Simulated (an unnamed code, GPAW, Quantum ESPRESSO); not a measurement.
# The valence band of TaC as photoemission sees it, part 6 of 7

Aim: the valence spectrum of TaC from He I to hard X-rays, and which orbitals make each feature.

unnamed code, Quantum ESPRESSO 7.5 and GPAW 26.7.0; DFT, PBE, plane-wave PAW, default files, scalar-relativistic (the session's first sound run).

So far. Step 2 (The base run): At this lattice the functional leaves a pressure of 6.8 GPa, which widens the bands against the functional's own equilibrium. At the Fermi level the DOS is 0.62 states/eV a cell, and on the broadened curves Ta 5d holds 70 % of the total there. Step 5 (The same cell in Quantum ESPRESSO): The run ends at a pressure of 5.12 GPa.

The database entry behind the starting cell differs from later determinations by our own check (0.1 to 0.3 % short, probably kX units), so it need not match the best structure at ambient conditions.

## (8) Quantum ESPRESSO: bands

Level of this step: DFT, PBE, plane waves, ultrasoft GBRV pseudopotentials, scalar-relativistic (Quantum ESPRESSO).

The bands are solved at chosen points on the fixed potential.

bands.in reads:

```
&control
  calculation = 'bands'
  prefix = 'pes'
  outdir = './tmp'
  pseudo_dir = './pp'
  verbosity = 'high'
/
&system
  ibrav = 0
  nat = 2
  ntyp = 2
  ecutwfc = 40.0
  ecutrho = 200.0
  occupations = 'smearing'
  nbnd = 17
  smearing = 'fd'
  degauss = 0.00367
/
&electrons
  conv_thr = 2e-09
  mixing_beta = 0.5
  electron_maxstep = 120
  diago_full_acc = .true.
/
ATOMIC_SPECIES
Ta 180.9479 ta_pbe_v1.uspp.F.UPF
C 12.0110 c_pbe_v1.2.uspp.F.UPF
CELL_PARAMETERS angstrom
 0.000000000 2.223000000 2.223000000
 2.223000000 0.000000000 2.223000000
 2.223000000 2.223000000 0.000000000
ATOMIC_POSITIONS crystal
Ta 0.000000000 0.000000000 0.000000000
C 0.500000000 0.500000000 0.500000000
K_POINTS crystal
92
 0.00000000 0.00000000 0.00000000 1
 0.03333333 0.00000000 0.03333333 1
 0.06666667 0.00000000 0.06666667 1
 0.10000000 0.00000000 0.10000000 1
 0.13333333 0.00000000 0.13333333 1
 0.16666667 0.00000000 0.16666667 1
 ! [... 84 more points ...]
 0.50000000 0.01666667 0.51666667 1
 0.50000000 0.00000000 0.50000000 1
```

On the command line:

```bash
$ OMP_NUM_THREADS=1 mpirun -n 2 pw.x -nk 2 -in bands.in > bands.out
```

The log of the run:

```text
[banner, memory and clock lines left out]
Program PWSCF v.7.5 starts

          URL

     Atomic positions and unit cell read from directory:
     ./tmp/pes.save/

     Message from routine setup:
     using ibrav=0 with symmetry is DISCOURAGED, use correct ibrav instead

     G-vector sticks info

     bravais-lattice index     =            0
     lattice parameter (alat)  =       5.9409  a.u.
     unit-cell volume          =     148.2672 (a.u.)^3
     number of atoms/cell      =            2
     number of atomic types    =            2
     number of electrons       =        17.00
     number of Kohn-Sham states=           17
     kinetic-energy cutoff     =      40.0000  Ry
     charge density cutoff     =     200.0000  Ry
     Exchange-correlation= SLA  PW   PBE  PBE
                           (   1   4   3   4   0   0   0)

     celldm(1)=   5.940915  celldm(2)=   0.000000  celldm(3)=   0.000000
     celldm(4)=   0.000000  celldm(5)=   0.000000  celldm(6)=   0.000000

     crystal axes: (cart. coord. in units of alat)
               a(1) = (   0.000000   0.707107   0.707107 )
               a(2) = (   0.707107   0.000000   0.707107 )
               a(3) = (   0.707107   0.707107   0.000000 )

     reciprocal axes: (cart. coord. in units 2 pi/alat)
               b(1) = ( -0.707107  0.707107  0.707107 )
               b(2) = (  0.707107 -0.707107  0.707107 )
               b(3) = (  0.707107  0.707107 -0.707107 )

     PseudoPot. # 1 for Ta read from file:
     ./pp/ta_pbe_v1.uspp.F.UPF
     Pseudo is Ultrasoft + core correction, Zval = 13.0
     Generated by new atomic code, or converted to UPF format
     Using radial grid of  921 points,  7 beta functions with:
                l(1) =   0
                l(2) =   0
                l(3) =   1
                l(4) =   1
                l(5) =   2
                l(6) =   2
                l(7) =   3
     Q(r) pseudized with  6 coefficients,  rinner =    1.300   1.300   1.300
                                                       1.300   1.300   1.300
                                                       1.300

     PseudoPot. # 2 for C  read from file:
     ./pp/c_pbe_v1.2.uspp.F.UPF
     Pseudo is Ultrasoft + core correction, Zval =  4.0
     Generated by new atomic code, or converted to UPF format
     Using radial grid of  721 points,  4 beta functions with:
                l(1) =   0
                l(2) =   0
                l(3) =   1
                l(4) =   1
     Q(r) pseudized with  8 coefficients,  rinner =    1.100   1.100   1.100

     atomic species   valence    mass     pseudopotential
     Ta               13.00   180.94790     Ta( 1.00)
     C                 4.00    12.01100     C ( 1.00)

     48 Sym. Ops., with inversion, found

                                    s                        frac. trans.

      isym =  1     identity

 cryst.   s( 1) = (     1          0          0      )
                  (     0          1          0      )
                  (     0          0          1      )

 cart.    s( 1) = (  1.0000000 -0.0000000  0.0000000 )
                  ( -0.0000000  1.0000000  0.0000000 )
                  ( -0.0000000  0.0000000  1.0000000 )

      isym =  2     180 deg rotation - cart. axis [0,0,1]

 cryst.   s( 2) = (     0          1         -1      )
                  (     1          0         -1      )
                  (     0          0         -1      )

 cart.    s( 2) = ( -1.0000000  0.0000000  0.0000000 )
                  (  0.0000000 -1.0000000  0.0000000 )
                  (  0.0000000 -0.0000000  1.0000000 )

      isym =  3     180 deg rotation - cart. axis [0,1,0]

 cryst.   s( 3) = (     0         -1          1      )
                  (     0         -1          0      )
                  (     1         -1          0      )

 cart.    s( 3) = ( -1.0000000 -0.0000000 -0.0000000 )
                  (  0.0000000  1.0000000 -0.0000000 )
                  (  0.0000000  0.0000000 -1.0000000 )

      isym =  4     180 deg rotation - cart. axis [1,0,0]

 cryst.   s( 4) = (    -1          0          0      )
                  (    -1          0          1      )
                  (    -1          1          0      )

 cart.    s( 4) = (  1.0000000  0.0000000 -0.0000000 )
                  ( -0.0000000 -1.0000000 -0.0000000 )
                  ( -0.0000000 -0.0000000 -1.0000000 )

      isym =  5     180 deg rotation - cart. axis [1,1,0]

 cryst.   s( 5) = (    -1          0          1      )
[...]
cart.    s( 5) = ( -0.0000000  1.0000000 -0.0000000 )
[...]
isym =  6     180 deg rotation - cart. axis [1,-1,0]

 cryst.   s( 6) = (     0         -1          0      )
[...]
cart.    s( 6) = (  0.0000000 -1.0000000 -0.0000000 )
[...]
isym =  7      90 deg rotation - cart. axis [0,0,-1]

 cryst.   s( 7) = (     0          1          0      )
[...]
cart.    s( 7) = (  0.0000000  1.0000000  0.0000000 )
[...]
isym =  8      90 deg rotation - cart. axis [0,0,1]

 cryst.   s( 8) = (     1          0         -1      )
[...]
cart.    s( 8) = ( -0.0000000 -1.0000000  0.0000000 )
[...]
isym =  9     180 deg rotation - cart. axis [1,0,1]

 cryst.   s( 9) = (    -1          1          0      )
[...]
cart.    s( 9) = (  0.0000000  0.0000000  1.0000000 )
[...]
isym = 10     180 deg rotation - cart. axis [-1,0,1]

 cryst.   s(10) = (     0          0         -1      )
[...]
cart.    s(10) = ( -0.0000000  0.0000000 -1.0000000 )
[...]
isym = 11      90 deg rotation - cart. axis [0,1,0]

 cryst.   s(11) = (     0          0          1      )
[...]
cart.    s(11) = ( -0.0000000 -0.0000000  1.0000000 )
[...]
isym = 12      90 deg rotation - cart. axis [0,-1,0]

 cryst.   s(12) = (     1         -1          0      )
[...]
cart.    s(12) = (  0.0000000 -0.0000000 -1.0000000 )
[...]
isym = 13     180 deg rotation - cart. axis [0,1,1]

 cryst.   s(13) = (     1          0          0      )
[...]
cart.    s(13) = ( -1.0000000  0.0000000 -0.0000000 )
[...]
isym = 14     180 deg rotation - cart. axis [0,1,-1]

 cryst.   s(14) = (    -1          0          0      )
[...]
cart.    s(14) = ( -1.0000000 -0.0000000  0.0000000 )
[...]
isym = 15      90 deg rotation - cart. axis [-1,0,0]

 cryst.   s(15) = (     0         -1          1      )
[...]
Dense  grid:     7119 G-vectors     FFT dimensions: (  27,  27,  27)

     Smooth grid:     5029 G-vectors     FFT dimensions: (  24,  24,  24)

     The potential is recalculated from file :
     ./tmp/pes.save/charge-density

     negative rho (up, down):  1.001E-01 0.000E+00
     Starting wfcs are   17 randomized atomic wfcs

     Band Structure Calculation
     Davidson diagonalization with overlap

     Computing kpt #:     1  of    46 on this pool

     Computing kpt #:     2  of    46 on this pool

     Computing kpt #:     3  of    46 on this pool

     Computing kpt #:     4  of    46 on this pool

     Computing kpt #:     5  of    46 on this pool

     Computing kpt #:     6  of    46 on this pool

     Computing kpt #:     7  of    46 on this pool

     Computing kpt #:     8  of    46 on this pool

     Computing kpt #:     9  of    46 on this pool

     Computing kpt #:    10  of    46 on this pool

     Computing kpt #:    11  of    46 on this pool

     Computing kpt #:    12  of    46 on this pool

     Computing kpt #:    13  of    46 on this pool

     Computing kpt #:    14  of    46 on this pool

     Computing kpt #:    15  of    46 on this pool

     Computing kpt #:    16  of    46 on this pool

[...]
Computing kpt #:    39  of    46 on this pool

     Computing kpt #:    40  of    46 on this pool

     Computing kpt #:    41  of    46 on this pool

     Computing kpt #:    42  of    46 on this pool

     Computing kpt #:    43  of    46 on this pool

     Computing kpt #:    44  of    46 on this pool

     Computing kpt #:    45  of    46 on this pool

     Computing kpt #:    46  of    46 on this pool

     ethr =  1.18E-11,  avg # of iterations = 20.1

     End of band structure calculation

          k = 0.0000 0.0000 0.0000 (   609 PWs)   bands (ev):

   -48.6322 -14.8703 -14.8703 -14.8703   5.3113  18.8278  18.8278  18.8278
    19.6409  19.6409  19.6409  20.8384  20.8384  26.8090  29.9895  44.1890
    44.1890

          k = 0.0000 0.0471-0.0000 (   617 PWs)   bands (ev):

   -48.6315 -14.8790 -14.8733 -14.8733   5.3535  18.6691  18.6691  18.7732
    19.0173  19.8569  19.8569  20.8563  21.4572  26.8947  30.0977  43.5985
    43.5985

          k = 0.0000 0.0943-0.0000 (   625 PWs)   bands (ev):

   -48.6295 -14.9025 -14.8821 -14.8821   5.4781  18.0578  18.3967  18.3967
    18.6166  20.3001  20.3001  20.9094  22.3929  27.1607  30.4145  42.5120
    42.5120

          k =-0.0000 0.1414 0.0000 (   625 PWs)   bands (ev):

   -48.6262 -14.9400 -14.8955 -14.8955   5.6783  17.1119  18.1468  18.1468
    18.3774  20.8276  20.8276  20.9972  23.2705  27.6254  30.9187  41.3591
    41.3591

          k =-0.0000 0.1886 0.0000 (   629 PWs)   bands (ev):

   -48.6218 -14.9896 -14.9137 -14.9137   5.9425  16.2376  17.9485  17.9485
    18.0800  21.1168  21.3980  21.3980  24.0190  28.2895  31.5822  40.2420
    40.2420

          k = 0.0000 0.2357-0.0000 (   621 PWs)   bands (ev):

   -48.6164 -15.0476 -14.9352 -14.9352   6.2533  15.4664  17.7491  17.8091
    17.8091  21.2653  21.9869  21.9869  24.6348  29.1052  32.3746  39.2118
    39.2118

          k =-0.0000 0.2828 0.0000 (   641 PWs)   bands (ev):

   -48.6103 -15.1133 -14.9605 -14.9605   6.5858  14.8261  17.4057  17.7283
    17.7283  21.4375  22.5678  22.5678  25.1542  29.9799  33.2659  38.0643
    38.3039

          k =-0.0000 0.3300 0.0000 (   632 PWs)   bands (ev):

   -48.6039 -15.1807 -14.9863 -14.9863   6.9084  14.3469  17.0676  17.7045
    17.7045  21.6292  23.1130  23.1130  25.6198  30.8044  34.2272  36.3552
    37.5597

          k = 0.0000 0.3771-0.0000 (   632 PWs)   bands (ev):

[...]
37.0147

          k = 0.0000 0.4243-0.0000 (   636 PWs)   bands (ev):

[...]
36.7017

          k = 0.0000 0.4714-0.0000 (   640 PWs)   bands (ev):

[...]
36.6385

          k =-0.0000 0.5185 0.0000 (   632 PWs)   bands (ev):

[...]
36.8150

          k =-0.0000 0.5657 0.0000 (   628 PWs)   bands (ev):

[...]
37.1826

          k =-0.0000 0.6128 0.0000 (   628 PWs)   bands (ev):

[...]
37.6467

          k = 0.0000 0.6600-0.0000 (   636 PWs)   bands (ev):

[...]
38.0568

          k = 0.0000 0.7071 0.0000 (   636 PWs)   bands (ev):

[...]
k = 0.0118 0.7071 0.0118 (   636 PWs)   bands (ev):

[...]
k = 0.0236 0.7071 0.0236 (   636 PWs)   bands (ev):

[...]
k = 0.0354 0.7071 0.0354 (   636 PWs)   bands (ev):

[...]
k = 0.0471 0.7071 0.0471 (   638 PWs)   bands (ev):

[...]
k = 0.0589 0.7071 0.0589 (   638 PWs)   bands (ev):

[...]
k = 0.0707 0.7071 0.0707 (   638 PWs)   bands (ev):

[...]
k = 0.0825 0.7071 0.0825 (   640 PWs)   bands (ev):

[...]
k = 0.0943 0.7071 0.0943 (   640 PWs)   bands (ev):

[...]
k = 0.1061 0.7071 0.1061 (   640 PWs)   bands (ev):

[...]
k = 0.1179 0.7071 0.1179 (   640 PWs)   bands (ev):

[...]
k = 0.1296 0.7071 0.1296 (   640 PWs)   bands (ev):

[...]
k = 0.1414 0.7071 0.1414 (   640 PWs)   bands (ev):

[...]
k = 0.1532 0.7071 0.1532 (   632 PWs)   bands (ev):

[...]
k = 0.1650 0.7071 0.1650 (   632 PWs)   bands (ev):

[...]
k = 0.4596 0.4596-0.0000 (   642 PWs)   bands (ev):

[...]
k = 0.4243 0.4243-0.0000 (   634 PWs)   bands (ev):

[...]
k = 0.2121 0.2121-0.0000 (   622 PWs)   bands (ev):

[...]
k = 0.1061 0.1061-0.0000 (   628 PWs)   bands (ev):

[...]
k = 0.3536 0.3771 0.3300 (   628 PWs)   bands (ev):

[...]
34.5817

          k = 0.3536 0.4007 0.3064 (   626 PWs)   bands (ev):

[...]
34.5053

          k = 0.3536 0.4243 0.2828 (   626 PWs)   bands (ev):

[...]
34.4014

          k = 0.3536 0.4478 0.2593 (   630 PWs)   bands (ev):

[...]
34.2982

          k = 0.3536 0.4714 0.2357 (   636 PWs)   bands (ev):

   -48.5806 -15.5525 -15.0450 -14.9763   9.3462  11.9895  14.8888  14.9610
    22.1238  22.6092  23.6830  27.1107  29.1399  29.4367  32.9342  33.7065
    34.2220

          k = 0.3536 0.4950 0.2121 (   632 PWs)   bands (ev):

   -48.5791 -15.5314 -15.0815 -14.9888   9.1955  12.2370  14.9570  15.0844
    21.9708  22.4072  23.7191  27.4483  28.7410  29.4122  32.9716  34.1261
    34.1826

          k = 0.3536 0.5185 0.1886 (   638 PWs)   bands (ev):

   -48.5775 -15.5080 -15.1207 -15.0037   9.0418  12.5144  15.0164  15.2137
    21.8544  22.1871  23.7890  27.5911  28.2965  29.6193  32.9622  34.1650
    34.5676

          k = 0.3536 0.5421 0.1650 (   638 PWs)   bands (ev):

   -48.5758 -15.4823 -15.1602 -15.0204   8.8920  12.8148  15.0639  15.3382
    21.7758  21.9775  23.8799  27.5410  27.8173  30.0553  32.9277  34.1424
    35.0198

[... further rows ...]
```

Electronic bands along the path, in eV, zero at the Fermi level; # counts the bands kept:

| point | #2 | #3 | #4 | #5 | #6 | #7 | #8 | #9 |
| --- | --- | --- | --- | --- | --- | --- | --- | --- |
| Γ | -1.40 | -1.40 | -1.40 | -0.59 | -0.59 | -0.59 | 0.61 | 0.61 |
| 0.47 of the way | -5.88 | -3.16 | -2.52 | -2.52 | 1.40 | 2.88 | 2.88 | 5.39 |
| X | -4.71 | -4.64 | -1.86 | -1.86 | 2.59 | 4.09 | 4.09 | 6.90 |
| 0.53 of the way | -5.00 | -4.81 | -2.76 | -1.68 | 3.80 | 3.96 | 4.08 | 6.84 |
| U | -6.00 | -4.99 | -3.93 | -0.69 | 3.13 | 3.96 | 6.27 | 6.35 |
| jump to K | -6.00 | -4.99 | -3.93 | -0.69 | 3.13 | 3.96 | 6.27 | 6.35 |
| 0.47 of the way | -6.43 | -4.91 | -4.55 | 0.23 | 2.24 | 2.57 | 4.00 | 8.77 |
| Γ | -1.40 | -1.40 | -1.40 | -0.59 | -0.59 | -0.59 | 0.61 | 0.61 |
| 0.47 of the way | -5.03 | -4.01 | -4.01 | 0.19 | 0.19 | 0.84 | 5.34 | 5.34 |
| L | -8.85 | -5.59 | -5.59 | 2.70 | 2.70 | 3.68 | 5.28 | 9.97 |
| 0.47 of the way | -7.71 | -5.21 | -5.02 | 1.62 | 1.96 | 3.56 | 7.36 | 8.07 |
| W | -5.40 | -5.09 | -5.09 | 1.55 | 1.55 | 4.10 | 4.96 | 6.40 |
| 0.47 of the way | -4.97 | -4.89 | -4.06 | -0.59 | 3.40 | 4.09 | 4.21 | 6.76 |
| X | -4.71 | -4.64 | -1.86 | -1.86 | 2.59 | 4.09 | 4.09 | 6.90 |

The electronic bands as a text plot (rows in eV, shown from -8.0 to 8.0 only):

```
    7.7 |          *                          *       *
    7.0 |        ** ***** *      *           * *     ****    ****
    6.3 |       *        **                     *  **   *****
    5.7 |     **         * *      *         *    **
    5.0 |                   **                           ****
    4.3 |    *    *******     **   *       *             ********
    3.7 |   *  ***     ******   *         *      ********    ***
    3.0 |  *  *       *  **  *** ** *           * *         *  *
    2.3 | *      *****     * * **  * *   *     *******     *    *
    1.7 |    ****           **   *  *   *    **      ******
    1.0 |*****             *  *   ** ***    **             *
    0.3 |***              *    **  ***   ****               *
   -0.3 |*                       *  ***** **                 *
   -1.0 |*               *        ********                    *
   -1.7 |***       ******            ****                      **
   -2.3 | *********   **            **  **                     *
   -3.0 |  *  *         *          **     *
   -3.7 |   *  **        *       ***      **                  *
   -4.3 |        *****    *     ***        **                *  *
   -5.0 |    *     ***************          ***      ************
   -5.7 |     *   *      *                     ******    **
   -6.3 |      ***        *     *            *          *
   -7.0 |                  ** **              *        *
   -7.7 |                    *                 *     **
         Γ           X  U|K            Γ         L        W     X
```

Of the bands kept, 3 cross the Fermi level on this path.

(Part 6 of 7 ends here.)

[Logs are printed without paths, hosts, clocks, repeated set-up lines and the standing remarks that a program may print on its own settings, such as how far it seeks lower states.]

[Hosts, paths, dates, database ids (printed as entryN), source tags and the programs' standing remarks are cut or masked in the printed files.]

[Maps of the electrostatic potential energy from the unnamed code leave out the sawtooth potential of an applied field or a dipole correction, so their vacuum need not be flat; work functions include it.]

[Peak lists hold at most the 14 tallest peaks of each spectrum; further lines can be left out.]
